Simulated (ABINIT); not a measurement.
## CuI (Marshite): G0W0 with ABINIT, start to end

Wanted: ground state, empty states, screening and self-energy for CuI (Marshite).

Program: ABINIT 10.8.3. Level of theory: PBE and many-body steps on it, plane waves. Results are calculated unless marked as measured.

Most raw output is cut from this account.

The database entry behind the starting cell differs from later determinations by our own check (about 0.15 % long (mineral sample)), so it need not match the best structure at ambient conditions.

In doubt: a PseudoDojo file used here is known to give poor structures and forces, which bears on pressures, cells, forces and phonons.

### Step 1. The starting structure

Symmetry: F-43m, No. 216, cubic system. Conventional cell: a = 6.063 Å, b = 6.063 Å, c = 6.063 Å, α = 90.00°, β = 90.00°, γ = 90.00°. Nearest to Cu lie 4 I at 2.63 Å. I has 4 Cu at 2.63 Å nearest. Farther neighbours and most contacts between anions are not listed.

The cell and positions come from the Crystallography Open Database and are kept as given unless a step says otherwise. Spin-orbit coupling is left out unless a step names it.

### Step 2. Ground state

This step: ABINIT 10.8.3; DFT, PBE, plane waves, norm-conserving pseudopotentials.

The ground-state density comes first.

File run.abi:

```
acell 3*1.0 Angstrom
rprim 
  0.000000000000 3.031500000000 3.031500000000
  3.031500000000 -0.000000000000 3.031500000000
  3.031500000000 3.031500000000 0.000000000000
ntypat 2
znucl 29 53
natom 2
typat 1 2
xred 
  0.250000000000 0.250000000000 0.250000000000
  0.000000000000 0.000000000000 0.000000000000
pp_dirpath "pseudos"
pseudos "Cu.upf, I.upf"
ecut 42
ngkpt 6 6 6
nshiftk 1
shiftk 0 0 0
kptopt 1
chksymbreak 0
nband 18
occopt 1
tolvrs 1e-10
nstep 60
prtwf 0
optforces 0
optstress 0
indata_prefix "in"
outdata_prefix "out"
tmpdata_prefix "tmp"
```

Run with:

```console
> OMP_NUM_THREADS=1 mpirun -n 4 abinit run.abi > log
```

Elapsed: 20 s, on 4 MPI ranks of Arm Neoverse V1, shared host; peak memory 0.35 GiB.

Numbers from this step:

```yaml
total_energy: -5511.8747 eV
gap: 1.093 eV
k_of_the_valence_top: 0, 0, 0
k_of_the_conduction_bottom: 0, 0, 0
least_direct_gap: 1.093 eV
```

The gap is direct, at Γ.

### Step 3. Bands along the symmetry lines

Levels along a band path, at the cheap level, show where the edges lie and whether the meshes to come will hold them.

File run.abi:

```
acell 3*1.0 Angstrom
rprim 
  0.000000000000 3.031500000000 3.031500000000
  3.031500000000 -0.000000000000 3.031500000000
  3.031500000000 3.031500000000 0.000000000000
ntypat 2
znucl 29 53
natom 2
typat 1 2
xred 
  0.250000000000 0.250000000000 0.250000000000
  0.000000000000 0.000000000000 0.000000000000
pp_dirpath "pseudos"
pseudos "Cu.upf, I.upf"
ecut 42
iscf -2
irdden 1
kptopt 0
nkpt 50
kpt 
  0.00000000 0.00000000 0.00000000
  -0.06250000 -0.06250000 0.00000000
  -0.12500000 -0.12500000 0.00000000
  -0.18750000 -0.18750000 0.00000000
  -0.25000000 -0.25000000 0.00000000
  -0.31250000 -0.31250000 0.00000000
  -0.37500000 -0.37500000 0.00000000
  -0.43750000 -0.43750000 0.00000000
  -0.50000000 -0.50000000 0.00000000
  -0.48437500 -0.48437500 0.03125000
  -0.46875000 -0.46875000 0.06250000
  -0.45312500 -0.45312500 0.09375000
  -0.43750000 -0.43750000 0.12500000
  -0.42187500 -0.42187500 0.15625000
  -0.40625000 -0.40625000 0.18750000
  -0.39062500 -0.39062500 0.21875000
  -0.37500000 -0.37500000 0.25000000
  -0.37500000 0.00000000 0.37500000
  -0.32812500 0.00000000 0.32812500
  -0.28125000 0.00000000 0.28125000
  -0.23437500 0.00000000 0.23437500
  -0.18750000 0.00000000 0.18750000
  -0.14062500 0.00000000 0.14062500
  -0.09375000 0.00000000 0.09375000
  -0.04687500 0.00000000 0.04687500
  0.00000000 0.00000000 0.00000000
  0.00000000 0.00000000 0.06250000
  0.00000000 0.00000000 0.12500000
  0.00000000 0.00000000 0.18750000
  0.00000000 0.00000000 0.25000000
  0.00000000 0.00000000 0.31250000
  0.00000000 0.00000000 0.37500000
  0.00000000 0.00000000 0.43750000
  -0.00000000 0.00000000 0.50000000
  -0.06250000 -0.03125000 0.46875000
  -0.12500000 -0.06250000 0.43750000
  -0.18750000 -0.09375000 0.40625000
  -0.25000000 -0.12500000 0.37500000
  -0.31250000 -0.15625000 0.34375000
  -0.37500000 -0.18750000 0.31250000
  -0.43750000 -0.21875000 0.28125000
  -0.50000000 -0.25000000 0.25000000
  -0.50000000 -0.28125000 0.21875000
  -0.50000000 -0.31250000 0.18750000
  -0.50000000 -0.34375000 0.15625000
  -0.50000000 -0.37500000 0.12500000
  -0.50000000 -0.40625000 0.09375000
  -0.50000000 -0.43750000 0.06250000
  -0.50000000 -0.46875000 0.03125000
  -0.50000000 -0.50000000 0.00000000
istwfk *1
nband 20
nbdbuf 2
tolwfr 1e-08
nstep 40
prtwf 0
prtvol 0
indata_prefix "in"
outdata_prefix "out"
tmpdata_prefix "tmp"
```

It took 21 s on 4 MPI ranks; peak memory 0.34 GiB.

This step gave:

```
gap                        : 1.093 eV
k of the valence top       : 0, 0, 0
k of the conduction bottom : 0, 0, 0
least direct gap           : 1.093 eV
```

The gap is 1.093 eV, as in the run before at this level.

The electronic bands at the labelled points (eV, zero at the top of the highest filled band):

```
    point  band 10  band 11  band 12  band 13  band 14  band 15  band 16  band 17
        Γ    -1.84     0.00     0.00     0.00     1.09     4.86     4.86     4.86
  halfway    -1.79    -1.08    -0.87    -0.87     3.18     3.37     6.79     6.79
        X    -1.78    -1.74    -1.48    -1.48     2.69     2.87     9.17     9.81
  halfway    -1.79    -1.76    -1.47    -1.41     2.85     3.36     8.41     9.02
        U    -1.81    -1.69    -1.49    -1.23     3.07     4.59     7.54     7.87
jump to K    -1.81    -1.69    -1.49    -1.23     3.07     4.59     7.54     7.87
  halfway    -1.81    -1.32    -1.06    -0.39     3.07     4.97     5.56     5.64
        Γ    -1.84     0.00     0.00     0.00     1.09     4.86     4.86     4.86
  halfway    -1.84    -1.26    -0.37    -0.37     2.23     5.42     5.42     5.45
        L    -1.80    -1.76    -0.71    -0.71     2.12     5.40     5.40     7.41
  halfway    -1.82    -1.70    -1.29    -0.99     3.46     4.66     6.20     7.41
        W    -1.89    -1.75    -1.58    -1.24     4.46     4.63     6.03     6.38
  halfway    -1.86    -1.75    -1.53    -1.33     3.37     3.48     7.79     7.93
        X    -1.78    -1.74    -1.48    -1.48     2.69     2.87     9.17     9.81
```

### Step 4. Empty states on the mesh, 4×4×4 mesh, 147 bands

The sums over transitions need many empty states on a uniform mesh; this step solves for them.

File run.abi:

```
acell 3*1.0 Angstrom
rprim 
  0.000000000000 3.031500000000 3.031500000000
  3.031500000000 -0.000000000000 3.031500000000
  3.031500000000 3.031500000000 0.000000000000
ntypat 2
znucl 29 53
natom 2
typat 1 2
xred 
  0.250000000000 0.250000000000 0.250000000000
  0.000000000000 0.000000000000 0.000000000000
pp_dirpath "pseudos"
pseudos "Cu.upf, I.upf"
ecut 42
ngkpt 4 4 4
nshiftk 1
shiftk 0 0 0
kptopt 1
chksymbreak 0
irdden 1
istwfk *1
nband 147
prtvol 0
optdriver 6
gwr_task "HDIAGO"
paral_kgb 0
occopt 1
indata_prefix "in"
outdata_prefix "out"
tmpdata_prefix "tmp"
```

Elapsed: 2.5 min, on 4 MPI ranks; peak memory 5.3 GiB.

This step gave:

```
gap                                                           : 1.093 eV
k of the valence top                                          : 0, 0, 0
k of the conduction bottom                                    : 0, 0, 0
least direct gap                                              : 1.093 eV
k points computed                                             : 8
lowest point of the top converged band, above the valence top : 91.1625 eV
```

On this mesh the gap is 1.093 eV.

### Step 5. Screening, 4×4×4 mesh, 139 bands, screening to 163.3 eV

The RPA dielectric matrix is built and inverted for each q.

This step: RPA screening on PBE, plane waves, norm-conserving pseudopotentials.

run.abi, as its differences from that of step 4:

```diff
@@ -20,10 +20,11 @@
 chksymbreak 0
-irdden 1
 istwfk *1
-nband 147
-prtvol 0
-optdriver 6
-gwr_task "HDIAGO"
-paral_kgb 0
 occopt 1
+irdwfk 1
+optdriver 3
+nband 139
+ecuteps 6
+inclvkb 2
+awtr 1
+symchi 1
 indata_prefix "in"
```

Wall time 46 s (4 MPI ranks); peak memory 1.2 GiB; 3.1 min of CPU time.

Numbers from this step:

```
ε∞ with local fields, on this mesh, along the program's q direction : 10.23
the same without local fields                                       : 10.90
plasma frequency                                                    : 25.37 eV
plane waves in the screening matrix                                 : 259
```

Local fields lower ε∞ by 6 %.

### Step 6. Self-energy, 4×4×4 mesh, 139 bands, screening to 163.3 eV

The self-energy is evaluated for the states that the input lists, and the levels follow from it, in one-shot runs by the linearised quasiparticle equation.

This step: G0W0 on PBE, plane waves, norm-conserving pseudopotentials.

run.abi, as its differences from that of step 5:

```diff
@@ -23,8 +23,15 @@
 irdwfk 1
-optdriver 3
+optdriver 4
 nband 139
+gwcalctyp 0
+ecutsigx 42
+symsigma 1
+nkptgw 1
+kptgw 
+  0.0000000000 0.0000000000 0.0000000000
+bdgw 
+  11 17
 ecuteps 6
-inclvkb 2
-awtr 1
-symchi 1
+irdscr 1
+ppmodel 1
 indata_prefix "in"
```

Run time: 9.7 s. Hardware: 4 MPI ranks; peak memory 1.1 GiB.

Numbers from this step:

```
G0W0 gap on the points computed              : 1.598 eV
starting gap on the mesh                     : 1.093 eV
k of the valence top                         : 0, 0, 0
k of the conduction bottom                   : 0, 0, 0
Z at the valence top                         : 0.746
Z at the conduction bottom                   : 0.811
least direct G0W0 gap on the computed points : 1.598 eV
```

The gap on the mesh goes from 1.09 eV to 1.60 eV, a correction of +0.51 eV.

Limits: finite bands, cutoff and mesh; d shell near the gap, gap tends to lie low; no spin-orbit coupling. v1 is the top filled band, c1 the lowest empty one. The levels before and after the correction (eV, zero at the valence-band top of each column):

```
           conduction bottom  valence top
Kohn-Sham               1.09         0.00
     G0W0               1.60         0.00
```

```
             level  energy (eV)
Kohn-Sham  Γ v3-v1        0.000
Kohn-Sham     Γ c1        1.093
Kohn-Sham  Γ c2-c4        4.859
     G0W0  Γ v3-v1        0.000
     G0W0     Γ c1        1.598
     G0W0  Γ c2-c4        5.370
```

### Step 7. Where the time went

Times are wall times on 4 MPI ranks of Arm Neoverse V1, shared host, good to a factor of about two.

```
                          step     time  share  memory (GiB)
                  ground state     20 s    8 %          0.35
bands along the symmetry lines     21 s    9 %          0.34
      empty states on the mesh  2.5 min   61 %           5.3
                     screening     46 s   19 %           1.2
                   self-energy    9.7 s    4 %           1.1
```

### Step 8. Summary of results

* PBE gap: 1.09 eV, direct
* G0W0 gap on the mesh: 1.60 eV
* GW settings: 4×4×4 mesh, 139 bands, screening to 163.3 eV, Godby-Needs plasmon pole
* known limits: not at the basis limit; d shell near the gap, gap tends to lie low; no spin-orbit coupling

G0W0 moves the gap on the mesh from 1.09 eV to 1.60 eV (+0.51 eV), with Z of 0.75 and 0.81 at the edges. Local fields lower the RPA ε∞ on this mesh from 10.90 to 10.23. Only 1 of the mesh's irreducible points was corrected, so a valley elsewhere could overtake. The dearest step here is «empty states on the mesh». Bands and cutoff are finite, so the gap is not at the basis limit. The miss can reach some tenths of an eV and take either sign; the mesh is an error of its own. In the G0W0 run levels were corrected at 1 k point alone, so a gap called «on the mesh» is the least over those, and an edge elsewhere would be missed. A d shell, filled or nearly so, lies near the gap. One-shot GW converges very slowly in bands there, not always from below, and on a semilocal start the gap tends to come out low; starts rich in exact exchange can overshoot instead. The many-body steps are scalar-relativistic: spin-orbit coupling is not in them.

[Paths, hosts, dates, memory and timing lines, banners, echoed tables and standing remarks are left out of the program output.]

[Logs are printed without paths, hosts, clocks, repeated set-up lines and the standing remarks that a program may print on its own settings, such as how far it seeks lower states.]

[Runs of the session that timed out or met a known fault of the program may be left out.]

[Hosts, paths, dates, database ids (printed as entryN), source tags and the programs' standing remarks are cut or masked in the printed files.]

[G0W0 gaps are taken among the corrected bands and points alone; a level outside them can change the order at an edge.]

[Where the unnamed code stands beside ABINIT at settings called matched, ABINIT's density can come from a denser mesh and the files from another edition; pairs whose starting gaps differed by over 0.03 eV were left out, so agreement reads better than it is.]
